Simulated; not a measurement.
System: SnF4 (I4/mmm).

```yaml
crystal:
  lattice:
    - [-2.02500, 2.02500, 3.96500]
    - [2.02500, -2.02500, 3.96500]
    - [2.02500, 2.02500, -3.96500]
  atoms:
    - { symbol: Sn, position: [0.00000, 0.00000, 0.00000] }
    - { symbol: F, position: [0.23700, 0.23700, 0.00000] }
    - { symbol: F, position: [0.76300, 0.76300, 0.00000] }
    - { symbol: F, position: [0.50000, 0.00000, 0.50000] }
    - { symbol: F, position: [0.00000, 0.50000, 0.50000] }
```

The cell and positions come from the Crystallography Open Database and are kept as given unless a step says otherwise. PAW set soft_2, made with PBE.

Gaps computed with an electronic-structure code without a self-energy: PBE 3.56 eV, HSE06 5.76 eV and PBE0 6.53 eV.

What gap should G0W0 on PBE give (6×6×6 mesh, 417 empty bands, screening to 200 eV, default PAW files)?

About 6.92 eV: on its mesh the run moves the gap from 3.56 eV by +3.36 eV. Among the scalar-relativistic levels given, PBE0 is nearest (−0.39 eV). Bands and cutoff are finite, so the gap is not at the basis limit. The miss can reach some tenths of an eV and take either sign; the mesh is an error of its own. The many-body steps are scalar-relativistic: spin-orbit coupling is not in them.

Measured cost of this study's runs, whether or not they are used above (SnF4, 5 atoms, cutoff 420 eV), all on 1 × NVIDIA H100 80GB HBM3 (shared by up to 3 runs) with 3 threads of AMD EPYC 7R13 (Zen 3), shared host:

| run | level | k-mesh | empty bands | screening cutoff | frequencies | wall time |
| --- | --- | --- | --- | --- | --- | --- |
| SCF and bands | PBE | 8×8×8 | – | – | – | 11 s |
| G0W0 | PBE | 6×6×6 | 417 | 200 eV | contour deformation | 59 s |
| SCF and bands | HSE06 | 6×6×6 | – | – | – | 32 s |
| SCF and bands | PBE0 | 6×6×6 | – | – | – | 54 s |

[Paths, hosts, dates, memory and timing lines, banners, echoed tables and standing remarks are left out of the program output.]

[Logs are printed without paths, hosts, clocks, repeated set-up lines and the standing remarks that a program may print on its own settings, such as how far it seeks lower states.]

[Runs of the session that timed out or met a known fault of the program may be left out.]

[Cells called generated may have been cut or substituted from an entry of the Crystallography Open Database or the Materials Project.]

[Hosts, paths, dates, database ids (printed as entryN), source tags and the programs' standing remarks are cut or masked in the printed files.]
